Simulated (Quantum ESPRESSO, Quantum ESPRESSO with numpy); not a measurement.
# H: Seebeck coefficient, 900 K against p-type doping, fitted and tested on a withheld row

System: H, 2 H in the cell, space group I4/mmm. Cell as run: a = 3.250, b = 3.250, c = 3.250 Å, angles 116.8, 116.8, 95.6°, 2 atoms. From the study “Band extrema and thermoelectric coefficients of H”.

Method: DFT PBEsol, scalar-relativistic, plane waves, PseudoDojo stringent norm-conserving pseudopotentials (Quantum ESPRESSO 7.5). Settings shared by all rows: cutoff 72 Ry. Semilocal functionals usually give gaps that are too small, and light masses that are too light along with them.

Mean of the diagonal.

Results; the value marked ? is withheld:

| p-type doping (cm⁻³) | Seebeck coefficient, 900 K (μV/K) |
| --- | --- |
| 1.000e17 | 1034.8 |
| 1.000e18 | ? |
| 3.000e18 | 741.7 |
| 1.000e19 | 638.1 |
| 3.000e19 | 543.6 |
| 1.000e20 | 440.6 |
| 3.000e20 | 348.1 |
| 1.000e21 | 251.5 |

**Question.** Choose a law, fit it, and give the withheld Seebeck coefficient, 900 K (p-type doping = 1.000e18 cm⁻³).

**Law.** For a non-degenerate semiconductor the Seebeck coefficient moves by (k/e) ln 10 = 198 μV/K for each decade of carriers, a straight line in log10 n. Only rows with |S| over 200 μV/K (a picked bound, near the onset of degeneracy) and past any maximum of |S| are used. In symbols, S = c0 + c1 log10 n, with Seebeck coefficient, 900 K in μV/K.

**Fit.** Least squares on 7 rows: the means are 19.3473 for log10 n and 571.2 for the value; the sums about the means are Sxx = 10.8383 and Sxy = -2129.06. So c1 = Sxy/Sxx = -196.437 and c0 = 571.2 − c1 × 19.3473 = 4371.73.

| p-type doping (cm⁻³) | log10 n | computed | fit | computed − fit |
| --- | --- | --- | --- | --- |
| 1.000e17 | 17 | 1034.8 | 1032.30 | 2.50 |
| 3.000e18 | 18.477 | 741.7 | 742.16 | -0.46 |
| 1.000e19 | 19 | 638.1 | 639.43 | -1.33 |
| 3.000e19 | 19.477 | 543.6 | 545.73 | -2.13 |
| 1.000e20 | 20 | 440.6 | 442.99 | -2.39 |
| 3.000e20 | 20.477 | 348.1 | 349.29 | -1.19 |
| 1.000e21 | 21 | 251.5 | 246.55 | 4.95 |

The slope is -196 μV/K a decade, 99 % of the non-degenerate 198.

**Prediction.** At p-type doping = 1.000e18 cm⁻³, log10 n = 18, so the law predicts 835.86 μV/K. The computed value is 836.4 μV/K, 0.54 above the prediction (0.1 % of it). The row lies between fitted rows, so this is an interpolation. The miss is smaller than the rms residual of the fit, 2.52.

Measured cost of this study's runs, whether or not they are used above (Quantum ESPRESSO's pw.x, PBEsol, H, 2 atoms, cutoff 72 Ry), all on 4 MPI ranks of Arm Neoverse V2, shared host:

| run | k-mesh | dense mesh | runs | wall time |
| --- | --- | --- | --- | --- |
| SCF | 8×8×8 | – | 2 | 1.8 to 1.9 s each |
| cell relaxation | 8×8×8 | – | 1 | 24 s |
| states at fixed density | 14×14×14 | 14×14×14 | 1 | 7.4 s |
| bands at fixed density | – | – | 4 | 1.7 to 6.9 s each |

Each time is that of one step. Some steps read the files of earlier runs, which need not all be listed here.

[Hosts, paths, dates, database ids (printed as entryN), source tags and the programs' standing remarks are cut or masked in the printed files.]
